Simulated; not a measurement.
## The substitutional impurity Nb_C in C (Fd-3m) at charge +1

Aim: the structure, spin and electronic states of Nb_C in C (Fd-3m) with charge +1. The model is a cell of 128 host atoms with 1 C taken out and 1 Nb put in.

Main program and level: unnamed code; plane-wave PAW DFT, PBEsol; relaxation and single points of a defect supercell at fixed charge in a uniform background.

### Step 1. Starting point

The cell holds 128 atoms: 127 C and 1 Nb. Its edges and angles: a = 10.052 Å, b = 10.052 Å, c = 10.052 Å, α = 60.0°, β = 60.0°, γ = 60.0°. It derives from C (space group Fd-3m). Nearest the centre at fractional (0.500, 0.500, 0.500): Nb85 at 0.00 Å, C86 at 1.54 Å, C54 at 1.54 Å, C78 at 1.54 Å, C84 at 1.54 Å, C53 at 2.51 Å, C55 at 2.51 Å, C83 at 2.51 Å. The cell carries charge +1.

Known beforehand: the electronic dielectric constant, 5.87, and the static one, 5.87, from a response run on this crystal (DFPT, PBEsol) at that run's own cell.

The cell's shortest repeat is 10.1 Å.

The total moment is held at 2 μB.

### Step 2. Relaxation, PBEsol

Random displacements of about 0.05 Å break the site symmetry at the start, so that the relaxation can reach a distorted minimum if there is one. Forces are taken at one point at (¼, ¼, ¼). The cell holds 1 electron fewer than the neutral one, with a uniform background that keeps it neutral on the whole. The moment is locked at 2 μB to get this spin state; other moments, where tried, are runs of their own.

Contents of qp1_M2.relax/input.yaml:

```yaml
crystal:
  lattice:
    - [0.0, 7.10752372, 7.10752372]
    - [7.10752372, 0.0, 7.10752372]
    - [7.10752372, 7.10752372, 0.0]
  atoms:
    - { symbol: C, position: [0.0, 0.0, 0.0] }
    - { symbol: C, position: [0.0625, 0.0625, 0.0625] }
[... 19 atom lines left out ...]
    - { symbol: C, position: [0.0625, 0.5625, 0.5625] }
[... 1 atom line left out ...]
    - { symbol: C, position: [0.0625, 0.5625, 0.8125] }
[... 21 atom lines left out ...]
    - { symbol: C, position: [0.3125, 0.3125, 0.5625] }
    - { symbol: C, position: [0.25, 0.25, 0.75] }
    - { symbol: C, position: [0.3125, 0.3125, 0.8125] }
[... 3 atom lines left out ...]
    - { symbol: C, position: [0.3125, 0.5625, 0.3125] }
    - { symbol: C, position: [0.25, 0.5, 0.5] }
    - { symbol: C, position: [0.3125, 0.5625, 0.5625] }
    - { symbol: C, position: [0.25, 0.5, 0.75] }
    - { symbol: C, position: [0.3125, 0.5625, 0.8125] }
[... 2 atom lines left out ...]
    - { symbol: C, position: [0.25, 0.75, 0.25] }
    - { symbol: C, position: [0.3125, 0.8125, 0.3125] }
    - { symbol: C, position: [0.25, 0.75, 0.5] }
    - { symbol: C, position: [0.3125, 0.8125, 0.5625] }
    - { symbol: C, position: [0.25, 0.75, 0.75] }
[... 6 atom lines left out ...]
    - { symbol: C, position: [0.5625, 0.0625, 0.5625] }
[... 1 atom line left out ...]
    - { symbol: C, position: [0.5625, 0.0625, 0.8125] }
[... 3 atom lines left out ...]
    - { symbol: C, position: [0.5625, 0.3125, 0.3125] }
    - { symbol: C, position: [0.5, 0.25, 0.5] }
    - { symbol: C, position: [0.5625, 0.3125, 0.5625] }
    - { symbol: C, position: [0.5, 0.25, 0.75] }
    - { symbol: C, position: [0.5625, 0.3125, 0.8125] }
[... 1 atom line left out ...]
    - { symbol: C, position: [0.5625, 0.5625, 0.0625] }
    - { symbol: C, position: [0.5, 0.5, 0.25] }
    - { symbol: C, position: [0.5625, 0.5625, 0.3125] }
    - { symbol: Nb, position: [0.5, 0.5, 0.5] }
    - { symbol: C, position: [0.5625, 0.5625, 0.5625] }
    - { symbol: C, position: [0.5, 0.5, 0.75] }
    - { symbol: C, position: [0.5625, 0.5625, 0.8125] }
[... 1 atom line left out ...]
    - { symbol: C, position: [0.5625, 0.8125, 0.0625] }
    - { symbol: C, position: [0.5, 0.75, 0.25] }
    - { symbol: C, position: [0.5625, 0.8125, 0.3125] }
    - { symbol: C, position: [0.5, 0.75, 0.5] }
    - { symbol: C, position: [0.5625, 0.8125, 0.5625] }
[... 7 atom lines left out ...]
    - { symbol: C, position: [0.8125, 0.0625, 0.5625] }
[... 4 atom lines left out ...]
    - { symbol: C, position: [0.75, 0.25, 0.25] }
    - { symbol: C, position: [0.8125, 0.3125, 0.3125] }
    - { symbol: C, position: [0.75, 0.25, 0.5] }
    - { symbol: C, position: [0.8125, 0.3125, 0.5625] }
    - { symbol: C, position: [0.75, 0.25, 0.75] }
[... 2 atom lines left out ...]
    - { symbol: C, position: [0.8125, 0.5625, 0.0625] }
    - { symbol: C, position: [0.75, 0.5, 0.25] }
    - { symbol: C, position: [0.8125, 0.5625, 0.3125] }
    - { symbol: C, position: [0.75, 0.5, 0.5] }
[... 5 atom lines left out ...]
    - { symbol: C, position: [0.75, 0.75, 0.25] }
[... 4 atom lines left out ...]
    - { symbol: C, position: [0.8125, 0.8125, 0.8125] }
  host:
    repeats: [4, 4, 4]
    atoms:
      - { symbol: C, position: [0.0, 0.0, 0.0] }
      - { symbol: C, position: [0.25, 0.25, 0.25] }
total_charge: 1
basis:
  ecutwfc: 420
  xc_grid: 2
hamiltonian:
  xc: pbesol
  pseudopotentials: { kind: paw, paw: { folder: soft_1 }, xc_functional: pbe }
kpoints:
  mp_grid: { grid: [1, 1, 1], shift: [0.25, 0.25, 0.25] }
magnetization:
  spin_polarized: true
  initial_magnetization: 2
  spin_locking: { lock_magnetization: hard }
scf:
  occupations: { method: fixed }
  max_iter: 60
output:
  forces: true
  charged_corrections:
    epsilon: 5.87
    static_epsilon: 5.87
    defect_position: [0.5, 0.5, 0.5]
relax:
  f_tol: 0.02
  max_steps: 80
  random_displacement: { amplitude: 0.05, seed: 8264 }
checkpoint:
  write: "../qp1_M2.relax.run"
  compress: false
  write_wavefunctions: true
  write_every: 100000
```

Run with:

```sh
> dft run input.yaml --threads 4 --pin off --max-ram 15073MiB --backend cpu --events-out ev --progress --plain --runs-dir out
```

Numbers of over 12 decimals in the logs are rounded to 6 here.

The program printed:

```text
[... repeated set-up lines and file paths are left out, and long positions are rounded to six places ...]
Engine: dft, x86_64-unknown-linux-gnu
Pseudopotentials: kind: paw
Pseudopotential: C, paw, valence charge 4, recommended cutoff 420 eV (normal), soft_1/C.paw
Pseudopotential: Nb, paw, valence charge 13, recommended cutoff 420 eV (normal), soft_1/Nb.paw
Functional definition: PBEsol
  exchange = pbesol_x
  correlation = pbesol_c
Crystal: 128 atoms, lattice volume = 718.100 Å³
Basis set: ecut = 420 eV, 14163 PW (Γ), exchange–correlation on 144×144×144 points (8 copies of the dense FFT grid, shifted against one another)
Bands: 389, of which v1, the nominal top of the filled ones, is band 260 counted from 1 (259 counted from 0)
Symmetry: 1 space group operations
k-points: 1
Non-local potential: C, projectors of the file, l = 0: 2, l = 1: 2, l = 2: 1
Non-local potential: Nb, projectors of the file, l = 0: 3, l = 1: 2, l = 2: 2, l = 3: 1
PAW form: soft (Blöchl's): semilocal exchange-correlation on the pseudo side does not see the compensation charge
PAW frozen core: C, regenerated for the run's functional, and the local potential with it (the file was generated under x = pbe(κ = 0.804, μ = 0.219515), c = pbe(β = 0.066725))
PAW frozen core: Nb, regenerated for the run's functional, and the local potential with it (the file was generated under x = pbe(κ = 0.804, μ = 0.219515), c = pbe(β = 0.066725))
PAW one-centre angular grid: C, 110 points (default); XC on 64 Gauss nodes
PAW one-centre angular grid: Nb, 590 points (default); XC on 64 Gauss nodes
Initial density: superposition of atomic densities (chi_scale 0.1, normalization cell, long waves kept (reshape's long-wave potential 0.31 eV rms))
Starting moments: Σ|m| = 2 μB on 128 of 128 sites
Initial wavefunctions: pseudopotential atomic-orbital guess
Functional: x = pbesol(κ = 0.804, μ = 0.123457), c = pbesol(β = 0.046)
SCF iter   1: F=—  HF=-35850.833773 eV  |F-HF|=—  |Δ(HF+E_count)|=         —  Δρ=7.65e-2 (↑7.65e-2 ↓7.56e-2)  dr2=2.34e2  dr2_m=1.89e-2  M=2.000 μB ∫|m|=2.000 μB  β_m=0.30  ethr=3.10e-3  ⟨swp⟩=5.0  Hψ=2630  notcnv=0  defer=252
preconditioner: auto → Resta (q_TF=auto, 2.585 Å⁻¹)  ε∞=4.4  [insulator: Δε(μ)=0.029 eV  Ē_g=17.076 eV  n_scr=180 (ndim 8)  ℏωp=31.4 eV  f_vac=0.000  ε∞_Penn≈4.4]
spin=Collinear: Resta preconditioning applied to the charge; magnetization (m = ρ↑ − ρ↓) channel mixes plain (no charge-response kernel on spin).
SCF iter   2: F=—  HF=-35817.105835 eV  |F-HF|=—  |Δ(HF+E_count)|=    3.37e1  Δρ=5.32e-2 (↑5.32e-2 ↓5.28e-2)  dr2=6.13e1  dr2_m=1.34e-1  M=2.000 μB ∫|m|=2.016 μB  β_m=0.47  ethr=3.10e-3  ⟨swp⟩=3.5  Hψ=1329  notcnv=0  defer=253
SCF iter   3: F=—  HF=-35798.316508 eV  |F-HF|=—  |Δ(HF+E_count)|=    1.88e1  Δρ=2.23e-2 (↑2.23e-2 ↓2.13e-2)  dr2=1.25e1  dr2_m=5.01e-2  M=2.000 μB ∫|m|=2.032 μB  β_m=0.55  ethr=3.10e-3  ⟨swp⟩=2.0  Hψ=1322  notcnv=0  defer=250
SCF iter   4: F=—  HF=-35794.567698 eV  |F-HF|=—  |Δ(HF+E_count)|=    3.75e0  Δρ=8.48e-3 (↑8.48e-3 ↓8.27e-3)  dr2=9.25e-1  dr2_m=1.62e-1  M=2.000 μB ∫|m|=2.060 μB  β_m=0.60  ethr=2.41e-3  ⟨swp⟩=4.0  Hψ=1190  notcnv=0  defer=251
SCF iter   5: F=—  HF=-35794.556262 eV  |F-HF|=—  |Δ(HF+E_count)|=   1.14e-2  Δρ=3.47e-3 (↑3.47e-3 ↓2.67e-3)  dr2=1.50e-1  dr2_m=1.66e-2  M=2.000 μB ∫|m|=2.035 μB  β_m=0.61  ethr=1.78e-4  ⟨swp⟩=2.5  Hψ=1320  notcnv=0  defer=254
SCF iter   6: F=—  HF=-35794.582158 eV  |F-HF|=—  |Δ(HF+E_count)|=   2.59e-2  Δρ=1.78e-3 (↑1.43e-3 ↓1.78e-3)  dr2=3.12e-2  dr2_m=6.75e-3  M=2.000 μB ∫|m|=2.041 μB  β_m=0.80  ethr=2.88e-5  ⟨swp⟩=3.0  Hψ=1058  notcnv=0  defer=254
SCF iter   7: F=—  HF=-35794.592729 eV  |F-HF|=—  |Δ(HF+E_count)|=   1.06e-2  Δρ=6.47e-4 (↑6.47e-4 ↓5.72e-4)  dr2=6.97e-3  dr2_m=5.38e-4  M=2.000 μB ∫|m|=2.046 μB  β_m=0.70  ethr=6.00e-6  ⟨swp⟩=3.0  Hψ=1062  notcnv=0  defer=254
SCF iter   8: F=—  HF=-35794.592868 eV  |F-HF|=—  |Δ(HF+E_count)|=   1.39e-4  Δρ=1.79e-4 (↑1.79e-4 ↓1.60e-4)  dr2=4.60e-4  dr2_m=4.05e-5  M=2.000 μB ∫|m|=2.048 μB  β_m=0.74  ethr=1.34e-6  ⟨swp⟩=2.0  Hψ=1300  notcnv=0  defer=254
SCF iter   9: F=—  HF=-35794.592988 eV  |F-HF|=—  |Δ(HF+E_count)|=   1.20e-4  Δρ=1.03e-4 (↑7.31e-5 ↓1.03e-4)  dr2=1.18e-4  dr2_m=1.92e-5  M=2.000 μB ∫|m|=2.049 μB  β_m=0.87  ethr=8.85e-8  ⟨swp⟩=2.0  Hψ=1051  notcnv=0  defer=254
SCF iter  10: F=—  HF=-35794.592999 eV  |F-HF|=—  |Δ(HF+E_count)|=   1.09e-5  Δρ=3.58e-5 (↑3.58e-5 ↓1.65e-5)  dr2=1.28e-5  dr2_m=1.81e-6  M=2.000 μB ∫|m|=2.049 μB  β_m=0.78  ethr=2.27e-8  ⟨swp⟩=2.0  Hψ=1051  notcnv=0  defer=254
SCF iter  11: F=—  HF=-35794.592999 eV  |F-HF|=—  |Δ(HF+E_count)|=   1.11e-7  Δρ=2.20e-5 (↑2.20e-5 ↓1.58e-5)  dr2=7.37e-6  dr2_m=1.09e-6  M=2.000 μB ∫|m|=2.049 μB  β_m=0.66  ethr=1.92e-9  ⟨swp⟩=4.0  Hψ=1841  notcnv=0
SCF iter  12: F=—  HF=-35794.592998 eV  |F-HF|=—  |Δ(HF+E_count)|=   4.55e-7  Δρ=6.00e-6 (↑6.00e-6 ↓5.30e-6)  dr2=5.54e-7  dr2_m=9.54e-8  M=2.000 μB ∫|m|=2.049 μB  β_m=0.76  ethr=1.42e-9  ⟨swp⟩=3.0  Hψ=1575  notcnv=0
SCF iter  13: F=-35794.592998 eV  HF=-35794.592998 eV  |F-HF|=6.01e-8  |Δ(HF+E_count)|=  7.42e-10  Δρ=3.02e-6 (↑3.02e-6 ↓1.68e-6)  dr2=9.56e-8  dr2_m=1.98e-8  M=2.000 μB ∫|m|=2.049 μB  ethr=1.07e-10  ⟨swp⟩=2.0  Hψ=1306  notcnv=0
SCF 1 converged in 13 iterations: F = -35794.592998 eV  dr2 = 9.56e-8
  greatest PAW one-centre occupation: 0.998 electrons in one spin orbital (limit 2), on the Nb atom at site 84 (counted from 0), in its partial waves of l = 0
relax step   1: F+E_penalty+E_count = -35794.59299822 eV  Δ(F+E_penalty+E_count) = +0.000e0 eV  max|allowed force component| = 1.921e1 eV/Å  Δτ_max = 0.0000 Å  (13 SCF iters, dr2 threshold 1.00e-5 eV, accepted)
[... the SCF cycles and remarks between the steps are left out from here to the last step ...]
relax step   2: F+E_penalty+E_count = -35813.55043938 eV  Δ(F+E_penalty+E_count) = -1.896e1 eV  max|allowed force component| = 8.138e0 eV/Å  Δτ_max = 0.1974 Å  (8 SCF iters, dr2 threshold 1.00e-4 eV, accepted)
relax step   3: F+E_penalty+E_count = -35818.95229456 eV  Δ(F+E_penalty+E_count) = -5.402e0 eV  max|allowed force component| = 6.611e-1 eV/Å  Δτ_max = 0.2000 Å  (8 SCF iters, dr2 threshold 1.00e-4 eV, accepted)
relax step   4: F+E_penalty+E_count = -35818.44987862 eV  Δ(F+E_penalty+E_count) = +5.024e-1 eV  max|allowed force component| = 1.752e0 eV/Å  Δτ_max = 0.1398 Å  (7 SCF iters, dr2 threshold 2.73e-5 eV, rejected (line search))
relax step   5: F+E_penalty+E_count = -35819.04600004 eV  Δ(F+E_penalty+E_count) = -9.371e-2 eV  max|allowed force component| = 4.189e-1 eV/Å  Δτ_max = 0.0549 Å  (11 SCF iters, accepted)
[...]
relax step  19: F+E_penalty+E_count = -35819.10073153 eV  Δ(F+E_penalty+E_count) = -2.102e-4 eV  max|allowed force component| = 2.102e-2 eV/Å  Δτ_max = 0.0038 Å  (9 SCF iters, accepted)
relax step  20: F+E_penalty+E_count = -35819.10057361 eV  Δ(F+E_penalty+E_count) = +1.579e-4 eV  max|allowed force component| = 5.247e-2 eV/Å  Δτ_max = 0.0176 Å  (9 SCF iters, rejected (line search))
relax step  21: F+E_penalty+E_count = -35819.10099526 eV  Δ(F+E_penalty+E_count) = -2.637e-4 eV  max|allowed force component| = 3.304e-2 eV/Å  Δτ_max = 0.0074 Å  (8 SCF iters, accepted)
relax step  22: F+E_penalty+E_count = -35819.10090601 eV  Δ(F+E_penalty+E_count) = +8.925e-5 eV  max|allowed force component| = 4.703e-2 eV/Å  Δτ_max = 0.0080 Å  (7 SCF iters, dr2 threshold 5.28e-7 eV, rejected (line search))
SCF iter   1: F=—  HF=-35819.101890 eV  |F-HF|=—  |Δ(HF+E_count)|=         —  Δρ=2.26e-4 (↑2.15e-4 ↓2.26e-4)  dr2=7.01e-4  dr2_m=7.12e-5  M=2.000 μB ∫|m|=2.079 μB  β_m=0.30  ethr=1.27e-6  ⟨swp⟩=5.0  Hψ=1471  notcnv=0  defer=254
SCF iter   2: F=—  HF=-35819.101810 eV  |F-HF|=—  |Δ(HF+E_count)|=   7.99e-5  Δρ=1.68e-4 (↑1.68e-4 ↓1.54e-4)  dr2=2.70e-4  dr2_m=4.77e-5  M=2.000 μB ∫|m|=2.079 μB  β_m=0.59  ethr=1.35e-7  ⟨swp⟩=2.0  Hψ=1066  notcnv=0  defer=248
SCF iter   3: F=—  HF=-35819.101790 eV  |F-HF|=—  |Δ(HF+E_count)|=   1.98e-5  Δρ=6.95e-5 (↑6.95e-5 ↓3.97e-5)  dr2=3.11e-5  dr2_m=9.62e-6  M=2.000 μB ∫|m|=2.079 μB  β_m=0.69  ethr=5.18e-8  ⟨swp⟩=2.0  Hψ=1056  notcnv=0  defer=242
SCF iter   4: F=—  HF=-35819.101084 eV  |F-HF|=—  |Δ(HF+E_count)|=   7.06e-4  Δρ=3.68e-5 (↑3.68e-5 ↓8.99e-6)  dr2=7.23e-6  dr2_m=2.35e-6  M=2.000 μB ∫|m|=2.079 μB  β_m=0.84  ethr=5.98e-9  ⟨swp⟩=2.5  Hψ=1057  notcnv=0  defer=242
SCF iter   5: F=—  HF=-35819.101086 eV  |F-HF|=—  |Δ(HF+E_count)|=   1.60e-6  Δρ=9.00e-6 (↑9.00e-6 ↓5.77e-6)  dr2=1.01e-6  dr2_m=1.36e-7  M=2.000 μB ∫|m|=2.079 μB  β_m=0.87  ethr=1.39e-9  ⟨swp⟩=2.5  Hψ=1057  notcnv=0  defer=242
iter 6 did not close the SCF: its close was put off for a magnetic moment that had not settled (scf_convergence_deferred on its scf_iter line)
SCF iter   6: F=-35819.101086 eV  HF=-35819.101086 eV  |F-HF|=6.87e-8  |Δ(HF+E_count)|=   4.88e-8  Δρ=1.71e-6 (↑1.39e-6 ↓1.71e-6)  dr2=8.95e-8  dr2_m=3.22e-9  M=2.000 μB ∫|m|=2.079 μB  β_m=0.83  ethr=1.92e-11  ⟨swp⟩=3.0  Hψ=2427  notcnv=0
iter 7 did not close the SCF: its close was put off for a magnetic moment that had not settled (scf_convergence_deferred on its scf_iter line)
SCF iter   7: F=-35819.101086 eV  HF=-35819.101086 eV  |F-HF|=1.14e-8  |Δ(HF+E_count)|=   7.07e-9  Δρ=7.51e-7 (↑7.25e-7 ↓7.51e-7)  dr2=1.56e-8  dr2_m=1.41e-9  M=2.000 μB ∫|m|=2.079 μB  β_m=0.79  ethr=1.72e-11  ⟨swp⟩=2.0  Hψ=1872  notcnv=0
SCF iter   8: F=-35819.101086 eV  HF=-35819.101086 eV  |F-HF|=8.00e-11  |Δ(HF+E_count)|=  4.87e-10  Δρ=2.54e-7 (↑2.54e-7 ↓1.92e-7)  dr2=5.46e-10  dr2_m=1.61e-10  M=2.000 μB ∫|m|=2.079 μB  ethr=3.00e-12  ⟨swp⟩=1.0  Hψ=1842  notcnv=0
SCF 23 converged in 8 iterations: F = -35819.101086 eV  dr2 = 5.46e-10
relax step  23: F+E_penalty+E_count = -35819.10108587 eV  Δ(F+E_penalty+E_count) = -9.061e-5 eV  max|allowed force component| = 1.192e-2 eV/Å  Δτ_max = 0.0040 Å  (8 SCF iters, accepted)
NSCF: frozen V_eff on 1 k-points
the band table was solved once a step of the walk had ended and its energy, with any forces and stress, was formed, with the checks that follow a solve (3712 applications of the Hamiltonian). They found nothing against the state; [...]
SCF converged after 8 iterations
Stability checked in part: among states of this total moment the steps that led to this state did not find it unstable. No probe was made; neither looks for a lower state of another moment (fixed_total_moment; see scf.lower_state_search)
Magnetization: 2.0000 μB (261.0000 up, 259.0000 down)
Absolute magnetization: 2.0818 μB (∫|ρ↑−ρ↓|, with the PAW one-centre terms)
Spin contamination: 0.0029 ħ² per cell (⟨S²⟩ above its minimum at these occupations)
Per-site moments (μB) at R_I (Å): [(0.000628302, 0.633727), (0.00271015, 0.633548), (0.000947149, 0.632797), [... 125 left out ...]
Free energy (F): -35819.101086 eV
Harris-Foulkes:  -35819.101086 eV  (|F-HF|=8.00e-11)
Internal energy: -35819.101086 eV  (E = F + TS)
E sigma→0 (E₀):  -35819.101086 eV
Fermi energy:    14.896141 (↑ 15.731517, ↓ 13.764925) eV
--- Per-component energies (eV) ---
  E_band       = 2317.171810
  E_kinetic    = 11857.249840
  E_local      = -7636.265841  (includes V_loc(G=0)·N_el)
  E_nonlocal   = 3022.754423
  E_hartree    = 1934.047145
  E_xc         = -6197.770886
  E_vxc        = -7675.071729  (∫ρ·V_xc dr)
  E_paw        = -15235.101925  (= ΣΔE_a)
  E_vpaw       = -1119.591944  (= ΣTr[D̂ρ^β])
  E_aug_tail   = 0.002636  (compensation charges beyond the density's cutoff)
  E_ewald      = -23566.884949
  E_core_change = 2.868471  (= ΣΔE_core)
  E_smearing   = -0.000000  (= −TS)
  E_closure    = 0.000000  (closes the sum)
  E_deformation_potential = 22.292421  (in the stress; not in F)
  Σ components = -35819.101086   (vs F -35819.101086, Δ=0.00e0)
--- Forces (eV/Å), atoms counted from 1 ---
  atom   1  C     -0.00001974     0.00115381    -0.00018527
  atom   2  C      0.00018875    -0.00019590    -0.00023213
  [... 50 atoms left out ...]
  atom  53  C      0.00182796    -0.00112796    -0.00143309
  atom  54  C     -0.00979806     0.00489720     0.00725076
  atom  55  C     -0.00065944    -0.00015606    -0.00589249
  [... 5 atoms left out ...]
  atom  61  C     -0.00220550    -0.00405346    -0.00193889
  [... 16 atoms left out ...]
  atom  78  C      0.00040098    -0.00188339    -0.00612490
  atom  79  C      0.00183939    -0.00147490     0.00016155
  [... 4 atoms left out ...]
  atom  84  C      0.00640548    -0.00343497    -0.00527343
  atom  85  Nb    -0.01192361    -0.00153720    -0.00671836
  atom  86  C      0.00685297     0.00490526     0.00415946
  atom  87  C     -0.00105045     0.00186782    -0.00104117
  [... 41 atoms left out ...]
  max |Σ_I F_I| component: 1.58e-5 eV/Å
--- Charged-cell corrections in eV (Makov–Payne, q = +1.000 e, ε = 5.870) ---
  F (periodic)     = -35819.101086  (uncorrected; the corrections below are reported, never added to it)
  E_corr1          = +0.395605  (monopole, q²α_M/2εL)
  F Makov-Payne    = -35818.705481  (F + E_corr1; no measured alignment; for a localised charge, not one spread in a band: unchecked)
  no potential alignment in this run, which stands beside a crystal: run the host's input off dft write-host-input, and read the two finished runs by dft place-levels (neither reads a slab, a wire or a sheet, whose cell leaves a vacuum)
--- Band table (eV) ---
  k-point 0 ↑: bands = ["-39.6690", "-16.8073", "-16.3130", "-16.2894", [... 381 left out ...] "24.7416", "24.7716", "24.8164", "24.8187"]
  k-point 0 ↓: bands = ["-39.1090", "-16.3974", "-15.6986", "-15.4425", [... 381 left out ...] "24.7591", "24.7871", "24.8293", "24.8369"]
--- Relaxed structure (23 steps of the walk, 17 accepted, 0 SCFs on fresh bases) ---
  F+E_penalty+E_count = -35819.10108587 eV   max|allowed force component| = 1.192e-2 eV/Å
  atoms:
    - { symbol: C, position: [0.000643, -0.000179, 5.503646433691796e-5] }
    - { symbol: C, position: [0.063149, 0.062232, 0.062564] }
    [... 50 atoms left out ...]
    - { symbol: C, position: [0.243199, 0.500002, 0.503693] }
    - { symbol: C, position: [0.258704, 0.580930, 0.586513] }
    - { symbol: C, position: [0.241793, 0.500429, 0.759106] }
    [... 5 atoms left out ...]
    - { symbol: C, position: [0.243309, 0.755265, 0.502867] }
    [... 16 atoms left out ...]
    - { symbol: C, position: [0.576883, 0.275106, 0.576017] }
    - { symbol: C, position: [0.501560, 0.244148, 0.754112] }
    [... 4 atoms left out ...]
    - { symbol: C, position: [0.587085, 0.580616, 0.258521] }
    - { symbol: Nb, position: [0.482909, 0.505168, 0.482771] }
    - { symbol: C, position: [0.570679, 0.570691, 0.570098] }
    - { symbol: C, position: [0.500739, 0.500392, 0.751932] }
    [... 41 atoms left out ...]
```

Wall time 8.5 min (4 threads of Intel Xeon 6975P-C (Granite Rapids), shared host); peak memory 3.4 GiB; 33 min of CPU time.

The steps of the relaxation (22 of 23):

| step | energy less that of the first step (eV) | largest force component (eV/Å) |
| --- | --- | --- |
| 1 | 0.0000 | 19.2146 |
| 2 | -18.9574 | 8.1385 |
| 3 | -24.3593 | 0.6611 |
| 4 | -23.8569 | 1.7521 |
| 5 | -24.4530 | 0.4189 |
| 6 | -24.4673 | 0.4126 |
| 7 | -24.4827 | 0.2701 |
| 8 | -24.4976 | 0.1578 |
| 9 | -24.5039 | 0.2286 |
| 10 | -24.5022 | 0.4787 |
| 11 | -24.5063 | 0.0766 |
| 13 | -24.5069 | 0.0294 |
| 14 | -24.5070 | 0.0244 |
| 15 | -24.5072 | 0.0312 |
| 16 | -24.5071 | 0.0570 |
| 17 | -24.5075 | 0.0302 |
| 18 | -24.5033 | 0.2544 |
| 19 | -24.5077 | 0.0210 |
| 20 | -24.5076 | 0.0525 |
| 21 | -24.5080 | 0.0330 |
| 22 | -24.5079 | 0.0470 |
| 23 | -24.5081 | 0.0119 |

Relaxation steps 4, 10, 16, 18, 20, 22 were tried and not accepted.

The atoms that moved most (Å, from the sites as typed, ahead of the random displacement, the mean shift of all atoms taken out):

| atom | dx | dy | dz | length |
| --- | --- | --- | --- | --- |
| C54 | 0.303 | -0.213 | -0.254 | 0.449 |
| C84 | -0.253 | -0.210 | 0.301 | 0.446 |
| C78 | -0.168 | 0.197 | -0.166 | 0.308 |
| Nb85 | -0.084 | -0.245 | -0.087 | 0.273 |
| C86 | 0.114 | 0.111 | 0.114 | 0.196 |
| C55 | 0.069 | 0.006 | -0.058 | 0.090 |
| C115 | -0.058 | 0.006 | 0.069 | 0.090 |
| C77 | -0.046 | 0.039 | -0.045 | 0.075 |

The largest force component ends at 0.0119 eV/Å, within the tolerance of 0.02 eV/Å. The energy fell by 24.51 eV, counted from the randomly displaced start.

Neighbours of Nb85 at the end:

| atom | distance (Å) |
| --- | --- |
| C54 | 1.864 |
| C84 | 1.865 |
| C78 | 1.911 |
| C86 | 1.979 |
| C53 | 2.337 |
| C83 | 2.339 |
| C77 | 2.472 |
| C61 | 2.475 |
| C91 | 2.476 |

(Continued in part 2 of 2.)

[Logs are printed without paths, hosts, clocks, repeated set-up lines and the standing remarks that a program may print on its own settings, such as how far it seeks lower states.]

[Hosts, paths, dates, database ids (printed as entryN), source tags and the programs' standing remarks are cut or masked in the printed files.]

[A defect's name tells the site on which it was built; relaxed atoms can leave that site.]

[For some hosts the program warned that the k-mesh of the response run may be too coarse for force constants and the static dielectric constant; such warnings are not shown here.]
